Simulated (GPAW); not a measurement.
## Cu2O (Pn-3m): G0W0 with GPAW, start to end

Wanted: ground state, empty states, screening and self-energy for Cu2O (Pn-3m).

Program: GPAW 26.7.0. Level of theory: PBE and many-body steps on it, plane waves. Results are calculated unless marked as measured.

The database entry behind the starting cell differs from later determinations by our own check (0.1 to 0.3 % short, probably kX units), so it need not match the best structure at ambient conditions.

### Step 1. Starting point

It takes space group Pn-3m (No. 224, cubic). The conventional cell has a = 4.260 Å, b = 4.260 Å, c = 4.260 Å, α = 90.00°, β = 90.00°, γ = 90.00°. Nearest to Cu lie 2 O at 1.84 Å. Nearest to O lie 4 Cu at 1.84 Å. Farther neighbours and most contacts between anions are not listed.

The cell and positions come from the Crystallography Open Database and are kept as given unless a step says otherwise.

### Step 2. Ground state

This step: GPAW 26.7.0; DFT, PBE, plane waves, PAW.

The ground-state density comes first.

Contents of run.py:

```python
import json
import numpy as np
from gpaw.mpi import world
from ase import Atoms
from gpaw import GPAW, PW, FermiDirac

atoms = Atoms(['Cu', 'Cu', 'Cu', 'Cu', 'O', 'O'],
    cell=[[4.2600000000, 0.0000000000, 0.0000000000],
      [0.0000000000, 4.2600000000, 0.0000000000],
      [0.0000000000, 0.0000000000, 4.2600000000]],
    scaled_positions=[[0.2500000000, 0.2500000000, 0.2500000000],
      [0.2500000000, 0.7500000000, 0.7500000000],
      [0.7500000000, 0.7500000000, 0.2500000000],
      [0.7500000000, 0.2500000000, 0.7500000000],
      [0.0000000000, 0.0000000000, 0.0000000000],
      [0.5000000000, 0.5000000000, 0.5000000000]],
    pbc=(True, True, True))
calc = GPAW(mode=PW(600),
    xc='PBE',
    kpts={'size': (6, 6, 6), 'gamma': True},
    occupations=FermiDirac(0.001),
    nbands=-9,
    convergence={'density': 1e-6, 'bands': -3},
    maxiter=100,
    txt='gs.txt')
atoms.calc = calc
res = {'energy': atoms.get_potential_energy()}
kpts = calc.get_ibz_k_points()
res['kpts'] = kpts
res['eigenvalues'] = [calc.get_eigenvalues(kpt=k) for k in range(len(kpts))]
res['n_electrons'] = calc.get_number_of_electrons()
calc.write('gs.gpw')

if world.rank == 0:
    with open('result.json', 'w') as f:
        json.dump(res, f, default=lambda x: x.tolist())
```

On the command line:

```sh
$ mpirun -n 4 gpaw python run.py
```

Numbers of over 12 decimals in the logs are rounded to 6 here.

Output:

```text
__  _  _
 | _ |_)|_||  |
 |__||  | ||/\| - 26.7.0

Input parameters:
  mode=PW(ecut=600.0),
  convergence={'density': 1e-06, 'bands': -3},
  kpts=MonkhorstPack(size=(6, 6, 6), gamma=True),
  maxiter=100,
  nbands=-9,
  occupations=Occupations(name='fermi-dirac', width=0.001, fixmagmom=False),
  xc=XC(name='PBE')
  [... matrices ...]
Diagonalizing LCAO Hamiltonian
Converting LCAO to pw mode
    .---------.
   /|         |
  / | Cu      |
 *  |         |
 |  |  O CuCu |
 |  .---------.
 | /Cu       /
 |/         /
 O---------*

Atoms  # Å, Bohr magnetons
|   | symbol |        x |        y |        z |    initial magnetic moments |
| 0 |     Cu | 1.065000 | 1.065000 | 1.065000 | ( 0.0000,  0.0000,  0.0000) |
| 1 |     Cu | 1.065000 | 3.195000 | 3.195000 | ( 0.0000,  0.0000,  0.0000) |
| 2 |     Cu | 3.195000 | 3.195000 | 1.065000 | ( 0.0000,  0.0000,  0.0000) |
| 3 |     Cu | 3.195000 | 1.065000 | 3.195000 | ( 0.0000,  0.0000,  0.0000) |
| 4 |      O | 0.000000 | 0.000000 | 0.000000 | ( 0.0000,  0.0000,  0.0000) |
| 5 |      O | 2.130000 | 2.130000 | 2.130000 | ( 0.0000,  0.0000,  0.0000) |

Unit cell  # Å
| periodic |        x |        y |        z |  lengths |    angles |
|      yes | 4.260000 | 0.000000 | 0.000000 | 4.260000 | 90.000000 |
|      yes | 0.000000 | 4.260000 | 0.000000 | 4.260000 | 90.000000 |
|      yes | 0.000000 | 0.000000 | 4.260000 | 4.260000 | 90.000000 |

Number of symmetries: 24
Symmetry operations  # r_c * U_cc + t_c -> r_c
|    | kind |            matrix            |
|  0 |  E   |  1, 0, 0,  0, 1, 0,  0, 0, 1 |
|  1 |  σ   |  1, 0, 0,  0, 0, 1,  0, 1, 0 |
|  2 |  σ   |  1, 0, 0,  0, 0,-1,  0,-1, 0 |
|  3 |  C2  |  1, 0, 0,  0,-1, 0,  0, 0,-1 |
|  4 |  σ   |  0, 1, 0,  1, 0, 0,  0, 0, 1 |
|  5 |  C3  |  0, 1, 0,  0, 0, 1,  1, 0, 0 |
|  6 |  C3  |  0, 1, 0,  0, 0,-1, -1, 0, 0 |
|  7 |  S4  |  0, 1, 0, -1, 0, 0,  0, 0,-1 |
|  8 |  C3  |  0, 0, 1,  1, 0, 0,  0, 1, 0 |
|  9 |  σ   |  0, 0, 1,  0, 1, 0,  1, 0, 0 |
| 10 |  S4  |  0, 0, 1,  0,-1, 0, -1, 0, 0 |
| 11 |  C3  |  0, 0, 1, -1, 0, 0,  0,-1, 0 |
| 12 |  C3  |  0, 0,-1,  1, 0, 0,  0,-1, 0 |
| 13 |  σ   |  0, 0,-1,  0, 1, 0, -1, 0, 0 |
| 14 |  S4  |  0, 0,-1,  0,-1, 0,  1, 0, 0 |
| 15 |  C3  |  0, 0,-1, -1, 0, 0,  0, 1, 0 |
| 16 |  S4  |  0,-1, 0,  1, 0, 0,  0, 0,-1 |
| 17 |  C3  |  0,-1, 0,  0, 0, 1, -1, 0, 0 |
| 18 |  C3  |  0,-1, 0,  0, 0,-1,  1, 0, 0 |
| 19 |  σ   |  0,-1, 0, -1, 0, 0,  0, 0, 1 |
| 20 |  C2  | -1, 0, 0,  0, 1, 0,  0, 0,-1 |
| 21 |  S4  | -1, 0, 0,  0, 0, 1,  0,-1, 0 |
| 22 |  S4  | -1, 0, 0,  0, 0,-1,  0, 1, 0 |
| 23 |  C2  | -1, 0, 0,  0,-1, 0,  0, 0, 1 |

BZ-sampling:
  Number of BZ points: 216
  Number of IBZ points: 20

  Monkhorst-Pack size: [6, 6, 6]
  Monkhorst-Pack shift: [0.083333, 0.083333, 0.083333]

K-points  # in reciprocal-cell coordinates
|     |                                coordinates |     weight |
|   0 | (  0.00000000,   0.00000000,   0.00000000) | 0.00462963 |
|   1 | (  0.16666667,   0.00000000,   0.00000000) | 0.02777778 |
|   2 | (  0.16666667,   0.16666667,   0.00000000) | 0.05555556 |
|   3 | (  0.16666667,   0.16666667,   0.16666667) | 0.03703704 |
|   4 | (  0.33333333,   0.00000000,   0.00000000) | 0.02777778 |
|   5 | (  0.33333333,   0.16666667,   0.00000000) | 0.11111111 |
|   6 | (  0.33333333,   0.16666667,   0.16666667) | 0.11111111 |
|   7 | (  0.33333333,   0.33333333,   0.00000000) | 0.05555556 |
|   8 | (  0.33333333,   0.33333333,   0.16666667) | 0.11111111 |
|   9 | (  0.33333333,   0.33333333,   0.33333333) | 0.03703704 |
| ... |                                            |            |
|  19 | (  0.50000000,   0.50000000,   0.50000000) | 0.00462963 |

Plane wave coefficients: 2601
Cutoff: 600.0 eV

Spin-components: 1 (collinear spins)
Bands:           37
Projectors:      34
Spin-degeneracy: 2
Datatype:        complex128

  Storage: CPU
  Wave functions: 30_227_520 bytes (7_556_880 per core)
  Projectors: 21_240_960 bytes (5_310_240 per core)
  [... matrices ...]
Parallelization:
  kpt:    4
  domain: 1
  band:   1

Density:
  Valence electrons: 56.0
  Components: 1
  Grid points: [25 25 25]
  Charge: 0.0  # |e|

Potential:
  Grid points: [25 25 25]

species:
  Cu:
    name:    Copper
    Z:       29.0
    valence: 11
    core:    18
    charge:  0.0  # [|e|]
    compensation charges:
      type: gauss
      rc: 0.33  # [Å]
      lmax: 2
    cutoffs:
      filter: 2.06  # [Å]
      core: 2.43  # [Å]
    projectors
    | kind |    occ | energy [eV] | rcut [Å] |
    |   4s |  1.000 |      -4.609 |    1.164 |
    |   4p |  0.000 |      -0.698 |    1.164 |
    |   3d | 10.000 |      -5.039 |    1.058 |
    |    s |        |      22.603 |    1.164 |
    |    p |        |      26.513 |    1.164 |
    |    d |        |      22.172 |    1.058 |

    Using partial waves for Cu as LCAO basis

  O:
    name:    Oxygen
    Z:       8.0
    valence: 6
    core:    2
    charge:  0.0  # [|e|]
    compensation charges:
      type: gauss
      rc: 0.21  # [Å]
      lmax: 2
    cutoffs:
      filter: 1.17  # [Å]
      core: 0.83  # [Å]
    projectors
    | kind |    occ | energy [eV] | rcut [Å] |
    |   2s |  2.000 |     -23.961 |    0.688 |
    |   2p |  4.000 |      -9.029 |    0.598 |
    |    s |        |       3.251 |    0.688 |
    |    p |        |      18.182 |    0.598 |
    |    d |        |       0.000 |    0.619 |

    Using partial waves for O as LCAO basis

Reference energy: -184167.511967  # eV

eigensolver:
  PPCG
  Converge bands: -3
  niter=2

density mixing:
  MSR1-Mixer
  Pratt-step length: 0.05
  Maximum mixing coefficient: 0.75
  Old densities: 10
  SVD Regularization: 0.005
  Good broyden scale: 1.0
  Trust region scale: 1.0
  Backstep threshold: 4.0
  History deletion threshold: 6.0
  Fourier metric: weight=20.0, sigma=0.015

occupation numbers:
  Fermi-Dirac:
    width: 0.0010  # eV

poisson solver:
  ecut: 4800.0  # eV

xc functional:
  name: PBE with 2 nearest neighbor stencil

Initialization done in: 1.455 s

convergence criteria:
- Maximum integral of absolute [dens]ity change: 1e-06 electrons / valence electron
- Maximum [total energy] change in last 3 cyles: 0.0005 eV / valence electron
- Maximum integral of absolute [eigenst]ate change: 4e-08 eV^2 / valence electron
maximum number of iterations: 100

SCF iterations
|iter     |     time |      energy | eigst |  dens |
|iter:   1|  |  -33.110450 | +0.63 |       |
|iter:   2|  |  -30.639536 | -0.73 | -0.96 |
|iter:   3|  |  -27.207449 | -0.60 | -1.09 |
|iter:   4|  |  -27.151463 | -2.08 | -1.73 |
|iter:   5|  |  -27.117300 | -2.64 | -1.87 |
|iter:   6|  |  -27.115344 | -3.46 | -2.50 |
|iter:   7|  |  -27.115383c| -4.43 | -3.13 |
|iter:   8|  |  -27.115399c| -4.84 | -3.47 |
|iter:   9|  |  -27.115398c| -5.30 | -4.22 |
|iter:  10|  |  -27.115397c| -5.57 | -4.50 |
|iter:  11|  |  -27.115397c| -5.74 | -4.85 |
|iter:  12|  |  -27.115397c| -5.87 | -5.93 |
|iter:  13|  |  -27.115397c| -6.02 | -6.29c|
|iter:  14|  |  -27.115397c| -6.15 | -7.16c|
|iter:  15|  |  -27.115397c| -6.29 | -7.50c|
|iter:  16|  |  -27.115397c| -6.42 | -7.85c|
|iter:  17|  |  -27.115397c| -6.57 | -7.81c|
|iter:  18|  |  -27.115397c| -6.69 | -8.30c|
|iter:  19|  |  -27.115397c| -6.84 | -8.10c|
|iter:  20|  |  -27.115397c| -6.96 | -9.12c|
|iter:  21|  |  -27.115397c| -7.10 | -8.83c|
|iter:  22|  |  -27.115397c| -7.25 | -9.11c|
|iter:  23|  |  -27.115397c| -7.19 | -9.58c|
|iter:  24|  |  -27.115397c| -7.46c| -9.51c|

Converged in 24 steps
SCF loop duration: 12.817 s (0.534 s/step)
Energy contributions relative to reference atoms: (reference = -184167.511967)
  [... matrices ...]
Energy contributions:
  Kinetic:          -6.208741
  Coulomb:          -2.947397
  Zero:              0.471121
  External:          0.000000
  Xc:              -18.430379
  Entropy:          -0.000000
  Spinorbit:         0.000000
  ----------------------------
  Free energy:     -27.115397
  Extrapolated:    -27.115397

dipole moment: (-11.952808, -11.952808, -11.952808)  # |e|*Ang

Fermi level: 5.782
Eigenvalues  # (at kpt = [0.000, 0.000, 0.000])
| band index |      eig [eV] | occ [0-2] |
|          0 |       -14.786 |     2.000 |
|        ... |               |           |
|         20 |         3.585 |     2.000 |
|         21 |         3.585 |     2.000 |
|         22 |         3.778 |     2.000 |
|         23 |         3.778 |     2.000 |
|         24 |         3.778 |     2.000 |
|         25 |         5.354 |     2.000 |
|         26 |         5.354 |     2.000 |
|         27 |         5.354 |     2.000 |
|         28 |         5.898 |     0.000 |
[...]
|         32 |        13.296 |     0.000 |
|         33 |        13.296 |     0.000 |
|         34 |        14.668 |     0.000 |
|         35 |        14.668 |     0.000 |
|         36 |        15.908 |     0.000 |

Gap: 0.544 eV
Transition (v -> c):
  (s=0, k=0, n=27, [0.00, 0.00, 0.00]) -> (s=0, k=0, n=28, [0.00, 0.00, 0.00])
No difference between direct/indirect transitions
# Writing to gs.gpw (mode='')
  [... matrices ...]
```

The job ended after 16 s (4 MPI ranks of Arm Neoverse V2, shared host; peak memory 0.77 GiB; 63 s of CPU time).

This step gave:

- total energy: -27.12 eV
- gap: 0.5438 eV
- k of the valence top: 0, 0, 0
- k of the conduction bottom: 0, 0, 0
- least direct gap: 0.5438 eV

The gap is direct, at Γ.

### Step 3. Bands along the symmetry lines

The cheap functional maps the bands first; the places of the edges decide which points the dearer methods must see.

Contents of run.py:

```python
import json
import numpy as np
from gpaw.mpi import world
from gpaw import GPAW

path = [[0.000000, 0.000000, 0.000000],
    [0.000000, 0.062500, 0.000000],
    [0.000000, 0.125000, 0.000000],
    [0.000000, 0.187500, 0.000000],
    [0.000000, 0.250000, 0.000000],
    [0.000000, 0.312500, 0.000000],
    [0.000000, 0.375000, 0.000000],
    [0.000000, 0.437500, 0.000000],
    [0.000000, 0.500000, 0.000000],
    [0.062500, 0.500000, 0.000000],
    [0.125000, 0.500000, 0.000000],
    [0.187500, 0.500000, 0.000000],
    [0.250000, 0.500000, 0.000000],
    [0.312500, 0.500000, 0.000000],
    [0.375000, 0.500000, 0.000000],
    [0.437500, 0.500000, 0.000000],
    [0.500000, 0.500000, 0.000000],
    [0.437500, 0.437500, 0.000000],
    [0.375000, 0.375000, 0.000000],
    [0.312500, 0.312500, 0.000000],
    [0.250000, 0.250000, 0.000000],
    [0.187500, 0.187500, 0.000000],
    [0.125000, 0.125000, 0.000000],
    [0.062500, 0.062500, 0.000000],
    [0.000000, 0.000000, 0.000000],
    [0.062500, 0.062500, 0.062500],
    [0.125000, 0.125000, 0.125000],
    [0.187500, 0.187500, 0.187500],
    [0.250000, 0.250000, 0.250000],
    [0.312500, 0.312500, 0.312500],
    [0.375000, 0.375000, 0.375000],
    [0.437500, 0.437500, 0.437500],
    [0.500000, 0.500000, 0.500000],
    [0.437500, 0.500000, 0.437500],
    [0.375000, 0.500000, 0.375000],
    [0.312500, 0.500000, 0.312500],
    [0.250000, 0.500000, 0.250000],
    [0.187500, 0.500000, 0.187500],
    [0.125000, 0.500000, 0.125000],
    [0.062500, 0.500000, 0.062500],
    [0.000000, 0.500000, 0.000000],
    [0.500000, 0.500000, 0.500000],
    [0.500000, 0.500000, 0.437500],
    [0.500000, 0.500000, 0.375000],
    [0.500000, 0.500000, 0.312500],
    [0.500000, 0.500000, 0.250000],
    [0.500000, 0.500000, 0.187500],
    [0.500000, 0.500000, 0.125000],
    [0.500000, 0.500000, 0.062500],
    [0.500000, 0.500000, 0.000000]]
calc = GPAW('gs.gpw').fixed_density(kpts=path,
    symmetry='off',
    nbands=38,
    convergence={'bands': 34},
    txt='bands.txt')
res = {}
kpts = calc.get_ibz_k_points()
res['kpts'] = kpts
res['eigenvalues'] = [calc.get_eigenvalues(kpt=k) for k in range(len(kpts))]
res['n_electrons'] = calc.get_number_of_electrons()

if world.rank == 0:
    with open('result.json', 'w') as f:
        json.dump(res, f, default=lambda x: x.tolist())
```

On the command line:

```sh
$ mpirun -n 4 gpaw python run.py
```

Output:

```text
Diagonalizing LCAO Hamiltonian
Converting LCAO to pw mode
convergence criteria:
- Maximum integral of absolute [eigenst]ate change: 4e-08 eV^2 / valence electron
maximum number of iterations: 100

SCF iterations
|iter     |     time |      energy | eigst |  dens |
|iter:   1|  |             | +0.51 |       |
|iter:   2|  |             | -0.85 |       |
|iter:   3|  |             | -1.85 |       |
[...]
|iter:   9|  |             | -6.43 |       |
|iter:  10|  |             | -7.04 |       |
|iter:  11|  |             | -7.61c|       |
SCF steps: 11
  __  _  _
 | _ |_)|_||  |
 |__||  | ||/\| - 26.7.0

Input parameters:
  mode=PW(ecut=600.0),
  convergence={'bands': 34},
  gpts=array([25, 25, 25]),
  kpts=KPoints(kpts=array([[0.    , 0.    , 0.    ],
         [0.    , 0.0625, 0.    ],
         [0.    , 0.125 , 0.    ],
         [0.    , 0.1875, 0.    ],
         [0.    , 0.25  , 0.    ],
         [0.    , 0.3125, 0.    ],
         [0.    , 0.375 , 0.    ],
         [0.    , 0.4375, 0.    ],
[...]
[0.0625, 0.5   , 0.    ],
[...]
[0.1875, 0.5   , 0.    ],
[...]
[0.3125, 0.5   , 0.    ],
[...]
[0.4375, 0.5   , 0.    ],
[...]
[0.4375, 0.4375, 0.    ],
[...]
[0.3125, 0.3125, 0.    ],
[...]
[0.1875, 0.1875, 0.    ],
[...]
[0.0625, 0.0625, 0.    ],
[...]
[0.0625, 0.0625, 0.0625],
[...]
[0.1875, 0.1875, 0.1875],
[...]
[0.3125, 0.3125, 0.3125],
[...]
[0.4375, 0.4375, 0.4375],
[...]
[0.4375, 0.5   , 0.4375],
[...]
[0.3125, 0.5   , 0.3125],
[...]
[0.1875, 0.5   , 0.1875],
[...]
[0.0625, 0.5   , 0.0625],
[...]
[0.5   , 0.5   , 0.4375],
[...]
[0.5   , 0.5   , 0.3125],
         [0.5   , 0.5   , 0.25  ],
         [0.5   , 0.5   , 0.1875],
         [0.5   , 0.5   , 0.125 ],
         [0.5   , 0.5   , 0.0625],
         [0.5   , 0.5   , 0.    ]])),
  maxiter=100,
  nbands=38,
  occupations=Occupations(name='fermi-dirac', width=0.001, fixmagmom=False),
  parallel={},
  symmetry=Symmetry(point_group=False, time_reversal=False),
  xc=XC(name='PBE')
```

Run time: 19 s. Hardware: 4 MPI ranks; peak memory 0.89 GiB; 75 s of CPU time.

Numbers from this step:

```
gap                        : 0.5438 eV
k of the valence top       : 0, 0, 0
k of the conduction bottom : 0, 0, 0
least direct gap           : 0.5438 eV
```

The gap is 0.544 eV, as in the run before at this level.

Electronic bands along the path, in eV, zero at the top of the highest filled band:

| point | band 25 | band 26 | band 27 | band 28 | band 29 | band 30 | band 31 | band 32 |
| --- | --- | --- | --- | --- | --- | --- | --- | --- |
| Γ | -1.58 | 0.00 | 0.00 | 0.00 | 0.54 | 1.23 | 1.23 | 7.94 |
| halfway | -1.56 | -1.37 | -0.15 | -0.15 | 1.07 | 2.14 | 2.60 | 6.99 |
| X | -1.21 | -1.21 | -0.39 | -0.39 | 2.27 | 2.27 | 4.23 | 4.23 |
| halfway | -1.26 | -1.26 | -0.54 | -0.54 | 2.24 | 2.25 | 3.91 | 3.91 |
| M | -1.22 | -1.22 | -0.66 | -0.66 | 1.92 | 1.92 | 3.86 | 3.86 |
| halfway | -1.50 | -1.25 | -0.58 | -0.28 | 1.47 | 2.55 | 3.17 | 5.40 |
| Γ | -1.58 | 0.00 | 0.00 | 0.00 | 0.54 | 1.23 | 1.23 | 7.94 |
| halfway | -1.49 | -0.87 | -0.87 | -0.47 | 1.87 | 3.16 | 3.16 | 4.63 |
| R | -0.99 | -0.57 | -0.57 | -0.57 | 2.45 | 2.45 | 2.45 | 4.90 |
| halfway | -1.28 | -1.10 | -0.69 | -0.57 | 2.32 | 2.91 | 3.08 | 4.51 |
| X | -1.21 | -1.21 | -0.39 | -0.39 | 2.27 | 2.27 | 4.23 | 4.23 |
| jump to R | -0.99 | -0.57 | -0.57 | -0.57 | 2.45 | 2.45 | 2.45 | 4.90 |
| halfway | -0.96 | -0.96 | -0.85 | -0.60 | 1.78 | 3.30 | 3.30 | 3.50 |
| M | -1.22 | -1.22 | -0.66 | -0.66 | 1.92 | 1.92 | 3.86 | 3.86 |

### Step 4. Empty states on the mesh, 4×4×4 mesh, 112 bands

The sums over transitions need many empty states on a uniform mesh; this step solves for them.

Contents of run.py:

```python
import json
import numpy as np
from gpaw.mpi import world
from gpaw import GPAW

calc = GPAW('gs.gpw').fixed_density(kpts={'size': (4, 4, 4), 'gamma': True},
    nbands=130,
    convergence={'bands': 112},
    txt='nscf.txt')
calc.write('full.gpw', mode='all')
res = {}
kpts = calc.get_ibz_k_points()
res['kpts'] = kpts
res['eigenvalues'] = [calc.get_eigenvalues(kpt=k) for k in range(len(kpts))]
res['n_electrons'] = calc.get_number_of_electrons()

if world.rank == 0:
    with open('result.json', 'w') as f:
        json.dump(res, f, default=lambda x: x.tolist())
```

On the command line:

```sh
$ mpirun -n 4 gpaw python run.py
```

Output:

```text
Diagonalizing LCAO Hamiltonian
Converting LCAO to pw mode
convergence criteria:
- Maximum integral of absolute [eigenst]ate change: 4e-08 eV^2 / valence electron
maximum number of iterations: 100

SCF iterations
|iter     |     time |      energy | eigst |  dens |
|iter:   1|  |             | +3.90 |       |
|iter:   2|  |             | +2.54 |       |
|iter:   3|  |             | +1.46 |       |
[...]
|iter:  12|  |             | -6.84 |       |
|iter:  13|  |             | -7.29 |       |
|iter:  14|  |             | -7.80c|       |
SCF steps: 14
  __  _  _
 | _ |_)|_||  |
 |__||  | ||/\| - 26.7.0

Input parameters:
  mode=PW(ecut=600.0),
  convergence={'bands': 112},
  gpts=array([25, 25, 25]),
  kpts=MonkhorstPack(size=(4, 4, 4), gamma=True),
  maxiter=100,
  nbands=130,
  occupations=Occupations(name='fermi-dirac', width=0.001, fixmagmom=False),
  parallel={},
  xc=XC(name='PBE')
# Writing to full.gpw (mode='all')
  [... matrices ...]

timing:  # [seconds]
  Total: 0.055  # ━━━━━━━━━━━━━━━━━━━━━━━━━━━━━━━━━━━━━━━━━━━━━━━━━━━━━━━━━━━
```

Wall time 22 s (4 MPI ranks); peak memory 0.78 GiB.

This step gave:

* gap: 0.5438 eV
* k of the valence top: 0, 0, 0
* k of the conduction bottom: 0, 0, 0
* least direct gap: 0.5438 eV
* k points computed: 10
* lowest point of the top converged band, above the valence top: 53.8112 eV

On this mesh the gap is 0.544 eV.

(Continued in part 2 of 2.)

[Paths, hosts, dates, memory and timing lines, banners, echoed tables and standing remarks are left out of the program output.]

[Logs are printed without paths, hosts, clocks, repeated set-up lines and the standing remarks that a program may print on its own settings, such as how far it seeks lower states.]

[Runs of the session that timed out or met a known fault of the program may be left out.]

[Hosts, paths, dates, database ids (printed as entryN), source tags and the programs' standing remarks are cut or masked in the printed files.]
